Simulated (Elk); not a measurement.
# ErBi: spin-resolved bands and density of states

Aim: the bands and densities of states of ErBi in the lowest state of several starts.

Main program and level: Elk 11.2.3 (patched build); PBE; all-electron APW+lo, Dirac cores, scalar-relativistic bands.

### Step 1. Starting point

Symmetry: Fm-3m, No. 225, cubic system. Conventional cell: a = 6.186 Å, b = 6.186 Å, c = 6.186 Å, α = 90.00°, β = 90.00°, γ = 90.00°. Er has 6 Bi at 3.09 Å nearest. Bi has 6 Er at 3.09 Å nearest. Farther neighbours are not listed.

### Step 2. The magnetic state

Bands and densities of states are read from a converged potential, so the magnetic state comes first.

This is the lowest of the starts that converged (antiferro q=(0,0,1/2) +-). Its cell is doubled, so bands are folded, the special points are those of the doubled cell and densities of states count per doubled cell.

Moments are seeded by fields in the spheres (the last three columns under atoms), set against the wanted direction and reduced each loop.

Input file elk.in:

```
tasks
  0

xctype
  20

reducebf
  0.6

epsengy
  1e-05

maxscl
  100

rgkmax
  7.0

nempty
  12

swidth
  0.003

lmaxi
  3

spinpol
  .true.

sppath
  './'

avec
  0.00000000000 5.84492290347 5.84492290347
  5.84492290347 0.00000000000 5.84492290347
  11.68984580694 11.68984580694 0.00000000000

atoms
  2
  'Er.in'
  2
  0.5000000000 0.5000000000 0.2500000000   0.000000 0.000000 -0.225000
  0.5000000000 0.5000000000 0.7500000000   0.000000 0.000000 0.225000
  'Bi.in'
  2
  0.0000000000 0.0000000000 0.0000000000   0.000000 0.000000 0.000000
  0.0000000000 0.0000000000 0.5000000000   0.000000 0.000000 0.000000

ngridk
  8 8 4
```

Launch:

```console
OMP_NUM_THREADS=2 elk
```

Numbers of over 12 decimals in the logs are rounded to 6 here.

Output:

```text
Warning(gndstate): core states of species 2 leak from the muffin-tin :   0.6979819167E-03

--- INFO.OUT ---
┌─────────────────────────┐
│ Elk code version 11.2.3 │
└─────────────────────────┘

All units are atomic (Hartree, Bohr, etc.)

┌─────────────────────────────────────────────────┐
│ Ground-state run starting from atomic densities │
└─────────────────────────────────────────────────┘

Lattice vectors :
   0.000000000       5.844922903       5.844922903
   5.844922903       0.000000000       5.844922903
   11.68984581       11.68984581       0.000000000

Species : 1 (Er)
 parameters loaded from : Er.in
 name : erbium
 nuclear charge    :   -68.00000000
 electronic charge :    68.00000000
 atomic mass :    304894.5053
 muffin-tin radius :    2.800000000
 number of radial points in muffin-tin :   1393
 inner part over the whole radius :   0.9907126022E-02
 number on inner part of muffin-tin    :    998
 approximate nuclear radius :   0.9804943504E-04
 number of mesh points to nuclear radius :    515
 atomic positions (lattice), magnetic fields (Cartesian) :
  1 :   0.00000000  0.00000000  0.00000000    0.00000000  0.00000000 -0.22500000
  2 :   0.00000000  0.00000000  0.50000000    0.00000000  0.00000000  0.22500000

Species : 2 (Bi)
 parameters loaded from : Bi.in
 name : bismuth
 nuclear charge    :   -83.00000000
 electronic charge :    83.00000000
 atomic mass :    380947.9285
 muffin-tin radius :    2.800000000
 number of radial points in muffin-tin :   1393
 inner part over the whole radius :   0.9976520004E-02
 number on inner part of muffin-tin    :   1001
 approximate nuclear radius :   0.1052171418E-03
 number of mesh points to nuclear radius :    526
 atomic positions (lattice), magnetic fields (Cartesian) :
  1 :   0.50000000  0.50000000 -0.25000000    0.00000000  0.00000000  0.00000000
  2 :   0.50000000  0.50000000  0.25000000    0.00000000  0.00000000  0.00000000

Total number of atoms per unit cell :    4
Total muffin-tin volume :    367.8092903
 ratio of muffin-tin to unit cell volume :   0.4604965090

Spin treatment :
 spin-polarised
 global magnetic field (Cartesian) :    0.000000000       0.000000000       0.000000000
 collinear magnetisation in z-direction

Number of Bravais lattice symmetries :   12
Number of crystal symmetries         :   24
Crystal has inversion symmetry
Real symmetric eigensolver will be used

k-point grid :      8     8     4
k-point offset :    0.000000000       0.000000000       0.000000000
k-point set is reduced with full crystal symmetry group
Total number of k-points :       35

Muffin-tin radius times maximum |G+k| :    7.000000000
 using average radius
Maximum |G+k| for APW functions       :    2.500000000
Maximum (1/2)|G+k|²                   :    3.125000000
Maximum |G| for potential and density :    12.00000000
Constant for pseudocharge density :    8
 order of it for each species :   15  15
 order of it for pair densities of each species (exact exchange by exxq0 0: 15) :   10  10
Radial integration step length :    1

G-vector grid sizes :     32    32    64
Number of G-vectors :    23235

Maximum angular momentum used for
 APW functions            :    8
 outer part of muffin-tin :    6
 inner part of muffin-tin :    3

Number of empty states         :     48
Total number of valence states :    172
Total number of core states    :    228

Third-order local-orbitals added for an l without core states : T
Total number of local-orbitals :     98

Exchange-correlation functional :     20     0     0
 Perdew-Burke-Ernzerhof, Phys. Rev. Lett. 77, 3865 (1996)
 gradient requirement :    1
 generalised gradient approximation (GGA)

Smearing type :    3
 Fermi-Dirac
Smearing width :   0.3000000000E-02
Effective electronic temperature (K) :    947.3250744

Mixing type :    3
 Broyden mixing, J. Phys. A: Math. Gen. 17, L317 (1984)

Kohn-Sham potential initialised from atomic data

┌──────────────────────────────┐
│ Self-consistent loop started │
└──────────────────────────────┘

┌─────────────────┐
│ Loop number : 1 │
└─────────────────┘

Energies :
 Fermi                       :     0.270903
 sum of occupied eigenvalues :     -42822.400793560
 electron kinetic            :      79203.548919909
 core electron kinetic       :      78403.019321341
 Coulomb                     :     -147205.98303274
 Coulomb potential           :     -120747.65427387
 nuclear-nuclear             :     -5567.7741989336
 electron-nuclear            :     -162631.83201765
 Hartree                     :      20993.623183848
 Madelung                    :     -86832.155895801
 xc potential                :     -1277.0156589070
 xc effective B-field        :     -1.419980
 external B-field            :      0.000000
 exchange                    :     -1324.1830203224
 correlation                 :     -18.058528979051
 electron entropic           :    -0.55980813529082E-02
 total energy                :     -69344.681260211
 (external B-field energy excluded from total)

Density of states at Fermi energy :    192.0847305
 (states/Hartree/unit cell)

Estimated indirect band gap :   0.5106059517E-03
 from k-point 11 to k-point 28
Estimated direct band gap   :   0.3623592599E-02
 at k-point 13

Charges :
 core                        :    228.0000000
 valence                     :    74.00000000
 interstitial                :    10.56384007
 muffin-tins (core leakage)
  species : 1 (Er)
   atom 1                    :    63.29072319     (  0.2373069066E-05)
   atom 2                    :    63.29072319     (  0.2373069066E-05)
  species : 2 (Bi)
   atom 1                    :    82.42735677     (  0.7196200342E-03)
   atom 2                    :    82.42735677     (  0.7196200342E-03)
 total in muffin-tins        :    291.4361599
 total calculated charge     :    301.9980145
 total charge                :    302.0000000
 error                       :   0.1985499889E-02

Moments :
 interstitial                :   0.2211191695E-15
 muffin-tins
  species : 1 (Er)
   atom 1                    :    7.213460288
   atom 2                    :   -7.213460288
  species : 2 (Bi)
   atom 1                    :   0.4160692907E-21
   atom 2                    :   0.4160692907E-21
 total in muffin-tins        :   0.1776357672E-14
 total moment                :   0.1997476841E-14

[... earlier loops left out ...]

┌──────────────────┐
│ Loop number : 28 │
└──────────────────┘

Energies :
 Fermi                       :     0.219379
 sum of occupied eigenvalues :     -42810.031475281
 electron kinetic            :      79412.929511633
 core electron kinetic       :      78402.958314099
 Coulomb                     :     -147419.38426088
 Coulomb potential           :     -120448.47075154
 nuclear-nuclear             :     -5567.7741989336
 electron-nuclear            :     -163356.55085685
 Hartree                     :      21504.940794905
 Madelung                    :     -87195.148885108
 xc potential                :     -1774.2450000552
 xc effective B-field        :    -0.245235
 external B-field            :      0.000000
 exchange                    :     -1338.0260213710
 correlation                 :     -18.240469429803
 electron entropic           :    -0.10451438249009E-01
 total energy                :     -69362.731691485
 (external B-field energy excluded from total)

Density of states at Fermi energy :    361.9312264
 (states/Hartree/unit cell)

Estimated indirect band gap :   0.1055496592E-03
 from k-point 35 to k-point 22
Estimated direct band gap   :   0.6719309173E-03
 at k-point 23

Charges :
 core                        :    228.0000000
 valence                     :    74.00000000
 interstitial                :    6.389480557
 muffin-tins (core leakage)
  species : 1 (Er)
   atom 1                    :    66.23930989     (  0.1932381828E-05)
   atom 2                    :    66.23930989     (  0.1932381828E-05)
  species : 2 (Bi)
   atom 1                    :    81.56594983     (  0.6979819167E-03)
   atom 2                    :    81.56594983     (  0.6979819167E-03)
 total in muffin-tins        :    295.6105194
 total calculated charge     :    301.9981066
 total charge                :    302.0000000
 error                       :   0.1893373550E-02

Moments :
 interstitial                :   0.1162323083E-16
 muffin-tins
  species : 1 (Er)
   atom 1                    :    2.555797320
   atom 2                    :   -2.555797320
  species : 2 (Bi)
   atom 1                    :  -0.1878085925E-20
   atom 2                    :  -0.1878085925E-20
 total in muffin-tins        :   0.8881746635E-15
 total moment                :   0.8997978944E-15

┌──────────────────────────────┐
│ Self-consistent loop stopped │
└──────────────────────────────┘

Warning : core states of species 2 leak from the muffin-tin :   0.6979819167E-03

Wrote STATE.OUT
```

Wall time 13 min (2 threads of Arm Neoverse V1, shared host); peak memory 0.4 GiB; 25 min of CPU time.

Spin moment in the muffin-tin sphere by atom:

| atom | spin moment in the muffin-tin sphere (μB) |
| --- | --- |
| Er1 | 2.56 |
| Er2 | -2.56 |
| Bi3 | 0.00 |
| Bi4 | 0.00 |

Read from the output:

| Quantity | Value |
| --- | --- |
| density of states at the Fermi level | 13.30 states/eV/cell |
| moment between the spheres | 0 μB |
| magnetization | 0 μB |
| final state | antiferromagnetic |

### Step 3. Bands and density of states

The potential is kept. Point names follow a standard table for this cell's lattice and can differ from other conventions. The density of states is interpolated from the levels on the mesh (so its value at the Fermi level can differ from the smeared one of the ground-state run), and the bands are solved anew along a path of special points.

elk.in: that of step 2 with these lines changed.

```diff
@@ -1,3 +1,7 @@
 tasks
-  0
+  10
+  20
+  15
+  33
+  73
 
@@ -42,4 +46,4 @@
   2
-  0.5000000000 0.5000000000 0.2500000000   0.000000 0.000000 -0.225000
-  0.5000000000 0.5000000000 0.7500000000   0.000000 0.000000 0.225000
+  0.5000000000 0.5000000000 0.2500000000   0.000000 0.000000 -0.000225
+  0.5000000000 0.5000000000 0.7500000000   0.000000 0.000000 0.000225
   'Bi.in'
@@ -51 +55,22 @@
   8 8 4
+
+wplot
+  300 60 1
+  -0.35000 0.25000
+
+plot1d
+  7 84
+  0.00000000 0.00000000 0.00000000
+  0.00000000 0.00000000 -0.50000000
+  0.31250000 0.62500000 0.12500000
+  0.31250000 0.68750000 0.50000000
+  0.50000000 0.50000000 0.50000000
+  0.00000000 0.00000000 0.00000000
+  0.34375000 0.68750000 0.68750000
+
+plot3d
+  0 0 0
+  1 0 0
+  0 1 0
+  0 0 1
+  22 22 44
```

Launch:

```console
OMP_NUM_THREADS=2 elk
```

Output:

```text
┌─────────────────────────────────┐
│ Elk code version 11.2.3 started │
└─────────────────────────────────┘

Info(readinput): the functional depends on the density's gradient
 muffin-tin radial points multiplied by    2.00000
 (not where nrmtscf is given)

┌───────────────────┐
│ Current task : 10 │
└───────────────────┘

Info(findsymcrys): atomic basis shift (lattice) :
  0.5000000000      0.5000000000      0.7500000000
See GEOMETRY.OUT for new atomic positions

Info(writedos):
 Total density of states written to TDOS.OUT

 Partial density of states written to PDOS_Sss_Aaaaa.OUT
 for all species and atoms

 Spin-quantisation axis :    0.000000000       0.000000000       1.000000000

 Eigenvalues of a random matrix symmetrised with the site
 symmetries in the Yₗₘ basis written to ELMIREP.OUT for all
 species and atoms. Degenerate eigenvalues correspond to
 irreducible representations of each site symmetry group

 Interstitial density of states written to IDOS.OUT

 Fermi energy is at zero in plots

 DOS units are states/Hartree/unit cell

┌───────────────────┐
│ Current task : 20 │
└───────────────────┘

Info(bandstr):
 Band structure plot written to BAND.OUT

 Fermi energy is at zero in plot

 Vertex location lines written to BANDLINES.OUT

┌───────────────────┐
│ Current task : 15 │
└───────────────────┘

Info(writelsj):
 muffin-tin L, S and J expectation values written to LSJ.OUT

┌───────────────────┐
│ Current task : 33 │
└───────────────────┘

Info(rhoplot): 3D density plot written to RHO3D.OUT

┌───────────────────┐
│ Current task : 73 │
└───────────────────┘

Info(vecplot):
 3D magnetisation density written to MAG3D.OUT

┌──────────────────┐
│ Elk code stopped │
└──────────────────┘
```

It took 4 min on 2 threads; peak memory 0.46 GiB.

The electronic bands at the labelled points (eV, zero at the Fermi level; # counts the bands kept):

| point | up #15 | up #16 | up #17 | up #18 | down #15 | down #16 | down #17 | down #18 |
| --- | --- | --- | --- | --- | --- | --- | --- | --- |
| Γ | -0.09 | 0.08 | 0.17 | 1.76 | -0.09 | 0.08 | 0.17 | 1.76 |
| 0.44 of the way | -0.19 | -0.06 | 0.11 | 0.64 | -0.19 | -0.06 | 0.11 | 0.64 |
| T | -0.14 | -0.14 | 0.02 | 0.09 | -0.14 | -0.14 | 0.02 | 0.09 |
| halfway | -0.45 | -0.35 | -0.04 | 0.04 | -0.45 | -0.35 | -0.04 | 0.04 |
| H2 | -0.51 | -0.49 | -0.10 | 0.04 | -0.51 | -0.49 | -0.10 | 0.04 |
| 0.43 of the way | -0.51 | -0.45 | -0.10 | 0.04 | -0.51 | -0.45 | -0.10 | 0.04 |
| H0 | -0.52 | -0.45 | -0.10 | 0.02 | -0.52 | -0.45 | -0.10 | 0.02 |
| 0.45 of the way | -0.49 | -0.41 | -0.14 | 0.03 | -0.49 | -0.41 | -0.14 | 0.03 |
| L | -0.47 | -0.27 | -0.13 | 0.00 | -0.47 | -0.27 | -0.13 | 0.00 |
| halfway | -0.31 | -0.20 | 0.11 | 0.12 | -0.31 | -0.20 | 0.11 | 0.12 |
| Γ | -0.09 | 0.08 | 0.17 | 1.76 | -0.09 | 0.08 | 0.17 | 1.76 |
| halfway | -0.43 | -0.36 | -0.12 | 0.06 | -0.43 | -0.36 | -0.12 | 0.06 |
| S0 | -0.52 | -0.46 | -0.13 | 0.01 | -0.52 | -0.46 | -0.13 | 0.01 |

The density of states has structure finer than the step of the table below, so its rows give means over 0.5 eV, whole bins alone (the curve runs from -9.52 to 6.75 eV). Peaks (eV: height): up = down -2.61: 7.91, -1.90: 10.4, -0.49: 8.63, 0.11: 8.99; Er1 f up -2.83: 4.49, -2.61: 5.39, -2.23: 5.44, -1.90: 9.30; Er1 f down -0.49: 7.10, 0.11: 8.03, 0.38: 4.64; Bi3 p up -3.16: 0.326, -2.61: 0.415, -1.69: 0.360, -0.98: 0.862; Bi3 p down -3.16: 0.326, -2.61: 0.415, -1.69: 0.360, -0.98: 0.862.

The density of states by energy, zero at the Fermi level; means over each step; values in states/eV/cell:

| energy (eV) | up = down | Er1 f up | Er1 f down | Bi3 p up | Bi3 p down |
| --- | --- | --- | --- | --- | --- |
| -4.5 | 0 | 0 | 0 | 0 | 0 |
| -4.0 | 0.0232 | 1.6e-4 | 1.8e-5 | 0.00349 | 0.00349 |
| -3.5 | 0.691 | 0.0473 | 0.00130 | 0.0995 | 0.0994 |
| -3.0 | 3.27 | 1.93 | 0.00577 | 0.213 | 0.213 |
| -2.5 | 5.65 | 4.15 | 0.00962 | 0.251 | 0.251 |
| -2.0 | 6.57 | 5.66 | 0.0181 | 0.155 | 0.155 |
| -1.5 | 3.54 | 1.87 | 0.0828 | 0.285 | 0.285 |
| -1.0 | 4.78 | 0.176 | 1.39 | 0.643 | 0.643 |
| -0.5 | 6.50 | 0.0510 | 4.81 | 0.328 | 0.328 |
| 0.0 | 6.35 | 0.0203 | 5.49 | 0.160 | 0.160 |
| 0.5 | 2.45 | 0.00874 | 1.96 | 0.0818 | 0.0818 |
| 1.0 | 0.250 | 0.00288 | 0.0565 | 0.0276 | 0.0276 |
| 1.5 | 0.385 | 0.00243 | 0.0162 | 0.0172 | 0.0172 |
| 2.0 | 0.919 | 0.00510 | 0.0182 | 0.0321 | 0.0322 |
| 2.5 | 0.893 | 0.00473 | 0.0111 | 0.0240 | 0.0240 |
| 3.0 | 1.89 | 0.00954 | 0.0164 | 0.0345 | 0.0345 |
| 3.5 | 1.81 | 0.00807 | 0.0125 | 0.0400 | 0.0400 |
| 4.0 | 3.90 | 0.00861 | 0.0118 | 0.0420 | 0.0420 |
| 4.5 | 2.74 | 0.00636 | 0.00923 | 0.0600 | 0.0600 |
| 5.0 | 2.69 | 0.0104 | 0.0153 | 0.0981 | 0.0980 |
| 5.5 | 3.09 | 0.0133 | 0.0166 | 0.0890 | 0.0895 |
| 6.0 | 1.67 | 0.00819 | 0.00903 | 0.0447 | 0.0442 |

### Step 4. Outcome

- state: antiferromagnetic
- largest moment: 2.56 μB

In words: Right at the Fermi level (the table gives means over its steps) the density of states is 6.9 states/eV a cell for spin up and 6.9 for spin down. Within the window shown, the centres of the Er1 f states of the two spins lie 2.0 eV apart, a rough measure of the splitting of the spins. The state is the lowest of the starts that converged. These are Kohn–Sham levels without spin–orbit coupling. Open f shells have many stationary orbital fillings, so the state need not be the lowest, and spin-only moments miss the orbital part. Without a U the functional spreads the 4f electrons too much, so the state and its energies are unreliable.

[Logs and program files are shortened in this print: banners, set-up blocks, solver, clock and traceback lines can be left out without a mark of their own.]

[Logs are printed without paths, hosts, clocks, repeated set-up lines and the standing remarks that a program may print on its own settings, such as how far it seeks lower states.]

[Hosts, paths, dates, database ids (printed as entryN), source tags and the programs' standing remarks are cut or masked in the printed files.]

[Where a cell is said to come from a database of computed structures, the database is the Materials Project.]
